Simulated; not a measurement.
# Charge state 0 of Y_Zn in ZnO (P6_3mc), part 2 of 2

How does the lattice of ZnO (P6_3mc) respond to Y_Zn at charge 0, and which states lie at the filling edge? The model is a cell of 72 host atoms with 1 Zn taken out and 1 Y put in.

Plane-wave PAW DFT, r2SCAN; relaxation and single points of a defect supercell.

So far: Starting point; Relaxation, r2SCAN.

### Step 3. Levels and charges at this geometry

Level of this step: plane-wave PAW DFT, r2SCAN; single point of a neutral defect supercell on the structure relaxed with r2SCAN; PAW set soft_1.

The relaxed structure is kept and the sampling changed to a 2×2×2 shifted mesh. This run also reports how far each state near the gap is spread, and the spin density at the nuclei.

The sampling is now a 2×2×2 shifted mesh.

Input file q0_M1.point/input.yaml:

```yaml
crystal:
  checkpoint: "../q0_M1.relax.run"
  host: checkpoint
basis:
  ecutwfc: 500
  xc_grid: 2
hamiltonian:
  xc: r2scan
  pseudopotentials: { kind: paw, paw: { folder: soft_1 } }
kpoints:
  mp_grid: { grid: [2, 2, 2], shift: [0.5, 0.5, 0.5] }
magnetization:
  spin_polarized: true
  initial_magnetization: 1
  spin_locking: { lock_magnetization: hard }
scf:
  occupations: { method: fermi_dirac, width: 0.01 }
  max_iter: 60
output:
  forces: true
  eigenvalues: true
  charged_corrections:
    epsilon: [5.3, 5.3, 5.34]
    static_epsilon: [10.07, 10.07, 10.93]
    defect_position: [0.444444, 0.555556, 0.500209]
  eigenstates: { localisation: true }
  populations: true
  efg: {}
  band_densities: [{ bands: [v1, v1] }, { bands: [c1, c1] }]
  write_density: true
  write_potential: true
  volumetric_format: npy
checkpoint:
  read: "../q0_M1.relax.run"
  write: "../q0_M1.point.run"
  compress: false
  write_wavefunctions: false
  write_every: 100000
```

On the command line:

```bash
dft run input.yaml --threads 4 --pin off --max-ram 15073MiB --backend cpu --events-out ev --progress --plain --runs-dir out
```

Numbers of over 12 decimals in the logs are rounded to 6 here.

Log:

```text
[...]
crystal.checkpoint: the structure is that of <dir>, a `relax` run, at its step 6: its result, under r2scan at a charge of 0 e; 72 atoms read, 0 with a starting moment; crystal.structure_sha256 for this input is
Y: output.efg is read without spin–orbit coupling, which moves field gradients at and beside such atoms by some per cent and up to a factor of two; PAW files take it under magnetization.noncollinear and magnetization.spin_orbit
[...]
Crystal: 72 atoms, lattice volume = 850.248 Å³
Basis set: ecut = 500 eV, 21561 PW (Γ), exchange–correlation on 144×144×160 points (8 copies of the dense FFT grid, shifted against one another)
Bands: 396, of which v1, the nominal top of the filled ones, is band 324 counted from 1 (323 counted from 0)
Symmetry: 1 space group operations
[...]
k-points: 4 of 8 (time reversal used)
[...]
Stability of the state it starts from, as read at its close in the collinear treatment: not read, because the mixer in use, unlike msr1, does not test its closes by its own steps (another_mixer); its run was given moments
Starting moments: Σ|m| = 1 μB on 72 of 72 sites; this step starts from the density that it was given
[...]
SCF iter   9: F=-140754.804178 eV  HF=-140754.804178 eV  |F-HF|=2.91e-9  |Δ(HF+E_count)|=   9.20e-9  Δρ=1.37e-6 (↑1.37e-6 ↓1.36e-6)  dr2=4.07e-8  dr2_τ=5.36e-10  dr2_m=6.42e-10  M=1.000 μB ∫|m|=1.027 μB  ethr=1.55e-11  ⟨swp⟩=7.0  Hψ=16306  notcnv=0
SCF 1 converged in 9 iterations: F = -140754.804178 eV  dr2 = 4.07e-8
[...]
this state was not tested for a lower state beside it, because the mixer in use, unlike msr1, does not test its closes by its own steps (another_mixer; see scf.mixing.algorithm and scf.lower_state_search)
SCF converged after 9 iterations
Magnetization: 1.0000 μB (324.0000 up, 323.0000 down)
Absolute magnetization: 1.0398 μB (∫|ρ↑−ρ↓|, with the PAW one-centre terms)
[...]
Per-site moments (μB) at R_I (Å): [(0.00196314, 0.809102), (0.00189726, 0.809355), (0.010642, 0.810597), [... 69 left out ...]
Free energy (F): -140754.804178 eV
[...]
Internal energy: -140754.804178 eV  (E = F + TS)
E sigma→0 (E₀):  -140754.804178 eV
Fermi energy:    9.471988 (↑ 10.121567, ↓ 8.140756) eV
[...]
--- Forces (eV/Å), atoms counted from 1 ---
  atom   1  Zn    -0.00974861     0.00582604     0.00395370
  atom   2  Zn     0.00950221    -0.00500397     0.00786742
  [... 8 atoms left out ...]
  atom  11  O      0.01603695    -0.01640620     0.01038251
  [... 1 atom left out ...]
  atom  13  Zn    -0.00699408     0.00390309     0.01141169
  [... 21 atoms left out ...]
  atom  35  O     -0.01014173    -0.00494123    -0.01339115
  atom  36  O      0.00489026    -0.00061665     0.00922889
  atom  37  Zn    -0.00541594     0.00285422     0.00698074
  atom  38  Y     -0.00872896     0.02500835    -0.02049826
  [... 1 atom left out ...]
  atom  40  O      0.00133024     0.00103890    -0.00669825
  [... 2 atoms left out ...]
  atom  43  O      0.01591395    -0.00886419     0.01516646
  [... 1 atom left out ...]
  atom  45  Zn    -0.00825751     0.00404807     0.00670157
  atom  46  Zn     0.00554235     0.00512584     0.00667254
  [... 26 atoms left out ...]
  max |Σ_I F_I| component: 2.68e-2 eV/Å
--- PAW observables at the nuclei: V_zz in 10²¹ V/m², potentials from the cell's mean, atoms counted from 1 ---
  [... 20 lines on atoms farther from the defect left out ...]
  atom  11  O  V_zz =    -5.159656   η = 0.1176   by run symmetry: allowed
            electrostatic potential = -624.203293 V   contact ρ = 2155.680677 e/Å³   contact ρ_s (e/Å³): all electrons +0.324515, valence +0.319470
  [... 2 lines on atoms farther from the defect left out ...]
  atom  13  Zn V_zz =    +1.938559   η = 0.5806   by run symmetry: allowed
[...]
atom  35  O  V_zz =    -5.123402   η = 0.1100   by run symmetry: allowed
[...]
atom  36  O  V_zz =    -0.149404   η = 0.8598   by run symmetry: allowed
[...]
atom  37  Zn V_zz =    +2.027292   η = 0.5257   by run symmetry: allowed
[...]
atom  38  Y  V_zz =    +1.981217   η = 0.1523   by run symmetry: allowed
[...]
atom  40  O  V_zz =    -4.679971   η = 0.0236   by run symmetry: allowed
[...]
atom  43  O  V_zz =    -5.135767   η = 0.1175   by run symmetry: allowed
[...]
atom  45  Zn V_zz =    +1.938939   η = 0.5857   by run symmetry: allowed
[...]
atom  46  Zn V_zz =    +1.992296   η = 0.9402   by run symmetry: allowed
[...]
--- Band table (eV; the first three rows and the last of 8) ---
[...]
[... further k-points left out ...]
--- Löwdin populations: 72 sites ---
  site symbol       q [e]    m [muB]
     0     Zn     10.5285     0.0161
     1     Zn     10.5312     0.0158
  [... 8 atoms left out ...]
    10      O      7.1164     0.0081
  [... 1 atom left out ...]
    12     Zn     10.5275     0.0168
  [... 21 atoms left out ...]
    34      O      7.1165     0.0081
    35      O      7.2877     0.0111
    36     Zn     10.5269     0.0163
    37      Y     10.0494     0.0309
  [... 1 atom left out ...]
    39      O      7.1250     0.0099
  [... 2 atoms left out ...]
    42      O      7.1165     0.0081
  [... 1 atom left out ...]
    44     Zn     10.5276     0.0169
    45     Zn     10.5226     0.0154
  [... 26 atoms left out ...]
  spilling = 0.009024 (of n_electrons = 647.000000)
--- Band densities, each state counted as filled ---
  window                                       electrons  max residual (eV)  cut levels
  bands: [v1, v1]                    1.000000 + 1.000000             2.1e-4           0
  bands: [c1, c1]                    1.000000 + 1.000000             2.1e-4           0
```

It took 9.2 min on 4 threads of Arm Neoverse V1, shared host; peak memory 8.3 GiB; 34 min of CPU time.

In the SCF lines HF is the Harris–Foulkes energy and dr2 the Hartree energy of the density residual, in eV; the loop may stop once dr2 is under the threshold and the program's other checks hold. Hψ counts applications of the Hamiltonian.

Under r2SCAN at a 2×2×2 shifted mesh the largest force component on this structure is 0.03 eV/Å.

States next to the filling edge at the first k-point, on the run's own zero (eigenstates.tsv). The participation number counts the atoms that a state is spread over, of 72; bands count from 0.

```
spin  band  energy (eV)  occupation  participation  largest share on  share
down   317        6.671        1.00           51.7                O4   0.04
down   318        6.733        1.00           55.5               O15   0.04
down   319        6.745        1.00           53.0               O60   0.03
down   320        6.753        1.00           54.4               O44   0.04
down   321        6.888        1.00           55.8               O51   0.03
down   322        6.961        1.00           53.1               O55   0.03
down   323        9.790        0.00           70.8               O48   0.02
down   324       10.651        0.00           59.0              Zn22   0.03
down   325       10.682        0.00           58.9              Zn13   0.03
down   326       10.954        0.00           69.7               O64   0.02
down   327       11.567        0.00           57.1                O3   0.03
  up   318        6.715        1.00           55.5               O15   0.04
  up   319        6.728        1.00           52.9               O60   0.03
  up   320        6.735        1.00           54.5               O44   0.04
  up   321        6.870        1.00           55.9               O51   0.03
  up   322        6.945        1.00           53.2               O55   0.03
  up   323        9.747        1.00           70.8               O24   0.02
  up   324       10.608        0.00           59.0              Zn22   0.03
  up   325       10.641        0.00           58.9              Zn13   0.03
  up   326       10.914        0.00           69.6               O64   0.02
  up   327       11.526        0.00           57.0                O3   0.03
  up   328       11.560        0.00           57.8               O52   0.03
```

Löwdin populations of the atoms near the centre, and their excess over far atoms of the same element, which can also hold differences between inequivalent host sites (the log counts sites from 0):

```
atom  distance from the centre (Å)  electrons  excess
 Y38                          0.08     10.049       -
 O40                          2.08      7.125  -0.194
 O43                          2.14      7.116  -0.203
 O11                          2.15      7.116  -0.203
 O35                          2.15      7.116  -0.203
 O36                          3.09      7.288  -0.032
Zn45                          3.29     10.528  -0.004
Zn13                          3.29     10.527  -0.005
```

The atoms' spheres hold 0.42 of the 1 μB, none over 0.02 μB.

Contact couplings A = (2/3) μ0 ge μB gN μN ρs / (2S h), for each element's most abundant magnetic isotope:

```
atom  isotope  distance from the centre (Å)  contact spin density (e/Å³)  A (MHz)
 O19      17O                          3.78                        0.518    -46.5
  O3      17O                          3.78                        0.513    -46.1
 O67      17O                          3.77                        0.512    -46.0
  O8      17O                          3.78                        0.509    -45.7
 O72      17O                          3.78                        0.509    -45.7
 O24      17O                          5.93                        0.508    -45.6
 O16      17O                          3.78                        0.507    -45.5
 O48      17O                          3.78                        0.506    -45.5
 O32      17O                          3.78                        0.496    -44.5
 O64      17O                          3.78                        0.496    -44.5
```

Spin density in the ac plane at fractional y = 0.556, through the centre, with atoms of Zn and O and Y within 0.45 Å of it.

Ten even steps from '0' (-0.17 × 1e-2 e/Å³) to '9' (2.06 × 1e-2 e/Å³), each cell a mean:
```
010001000010001000000001000
011111000011111000011111000
011111000011111000111111000
111111111111111111111111111
110011111100001111110011111
101100111002210111101100111
014630111016930111015730111
017941011013420111027941111
002210111101100111012210111
110001111100001111110001111
110011111100000111111011111
100001111001110011110001111
000001100001100000110001000
011111000000000000011111000
011111000111111100011111000
111111111111111111111111111
110001111110001111110001111
101100111101210111101100111
014620111016831111014620111
026940011016830011016941011
012210111001110111002210111
100001111110011111110001111
110011111110011111110011111
110001111110001111110001111
```
Columns run along a (9.7 Å), rows up along c (10.4 Å). Atoms in or near the plane, at fractional coordinates: Zn at (0.11, 0.00), O at (0.11, 0.19), Zn at (0.10, 0.50), O at (0.11, 0.69), Zn at (0.44, 0.01), O at (0.44, 0.20), Y at (0.44, 0.49), O at (0.44, 0.70), Zn at (0.78, 0.00), O at (0.78, 0.19), Zn at (0.79, 0.50), O at (0.78, 0.69).

Electrostatic potential energy in the ac plane at fractional y = 0.556, through the centre, with atoms of Zn and O and Y within 0.45 Å of it. With pseudopotentials it is smooth inside the atoms' cores, unlike the true potential.

Ten even steps from '0' (-49 eV) to '9' (11 eV), each cell a mean:
```
840027999951027999840016999
975569999986679999985468999
999999999999999999999999999
999999999999999999999999999
999999999999999999999999999
998899888997789988998899888
974359989973248989973359988
973248999973248999963248999
996579999997689999996579999
998899999987788999998889999
852248999852236899973237999
720017999720014899840005899
830027999720014899951015999
975579999853247899986568999
999999999987789999999999999
999999999999999999999999999
999999999999999999999999999
998899989997689988999899988
974359989973248988984358988
962249999973259999973148999
986579999998789999996579999
998889999997789999998889999
963248999952137999963248999
830016999830015999840015999
```
Columns run along a (9.7 Å; values clipped at the 3rd and 97th percentile), rows up along c (10.4 Å). Atoms in or near the plane, at fractional coordinates: Zn at (0.11, 0.00), O at (0.11, 0.19), Zn at (0.10, 0.50), O at (0.11, 0.69), Zn at (0.44, 0.01), O at (0.44, 0.20), Y at (0.44, 0.49), O at (0.44, 0.70), Zn at (0.78, 0.00), O at (0.78, 0.19), Zn at (0.79, 0.50), O at (0.78, 0.69).

Valence density in the ac plane at fractional y = 0.556, through the centre, with atoms of Zn and O and Y within 0.45 Å of it. It is the smooth field of the valence electrons, not physical close to the nuclei.

Ten steps, logarithmic in the rise over the least value, from '0' (0 e/Å³) to '9' (30 e/Å³), each cell a mean:
```
137852111126752111137852111
112321111112211111112321111
000000000000000000000000000
000000000000000000000000000
000000000000100000000000000
112321111123431111112321111
135642111136652111135642111
136652100136652000146652100
024431000023431000124431000
012210000012210000012210000
125531000134432000024541000
159952000245553100137973100
147841111245553111126862111
112311111124432111112321111
000000000001110000000000000
000000000000000000000000000
000000000001110000000000000
112221111123431111112321111
135642111136652111135642111
146652100135652100136652100
124431000013321000024431000
012210000012210000012210000
024531000025641000024531000
148962100148972100148962100
```
Columns run along a (9.7 Å), rows up along c (10.4 Å). Atoms in or near the plane, at fractional coordinates: Zn at (0.11, 0.00), O at (0.11, 0.19), Zn at (0.10, 0.50), O at (0.11, 0.69), Zn at (0.44, 0.01), O at (0.44, 0.20), Y at (0.44, 0.49), O at (0.44, 0.70), Zn at (0.78, 0.00), O at (0.78, 0.19), Zn at (0.79, 0.50), O at (0.78, 0.69).

### Step 4. Summary of results

```
charge                                                                 : 0
total moment                                                           : 1.00 μB, locked in the input
energy gained in the first finished relaxation of this state as set up : 2.36 eV, from the randomly displaced start
largest displacement from the ideal sites                              : 0.18 Å
neighbours of Y38                                                      : O 2.12, O 2.12, O 2.12, O 2.15, O 3.01, Zn 3.26, Zn 3.26, Zn 3.26, Zn 3.30, Zn 3.31, Zn 3.31, Zn 3.31, Zn 3.31, Zn 3.31 Å
move of Y38 off its site                                               : 0.07 Å
states at the filling edge                                             : highest filled above lowest empty
```

At charge 0 the cell relaxes by 2.36 eV from its start (a figure that depends in part on that start) in its first finished relaxation; after the last one (r2SCAN) atoms stand up to 0.18 Å from the ideal sites. The energy fell by 2.357 eV from the randomly displaced start; against the sites as typed, O35 ends farthest off, by 0.18 Å, once the mean shift is taken out. Under r2SCAN at a 2×2×2 shifted mesh, the highest filled level lies above the lowest empty one, over k-points or spin channels, under a smearing of 0.01 eV. Under r2SCAN the spin or a carrier reads as spread out; as far as it is, those hyperfine couplings shrink as the cell grows and aren't those of a centre alone. What this leaves open: r2SCAN makes the gap too small and tends to spread out bound carriers.

[Logs are printed without paths, hosts, clocks, repeated set-up lines and the standing remarks that a program may print on its own settings, such as how far it seeks lower states.]

[Hosts, paths, dates, database ids (printed as entryN), source tags and the programs' standing remarks are cut or masked in the printed files.]

[A defect's name tells the site on which it was built; relaxed atoms can leave that site.]

[For some hosts the program warned that the k-mesh of the response run may be too coarse for force constants and the static dielectric constant; such warnings are not shown here.]
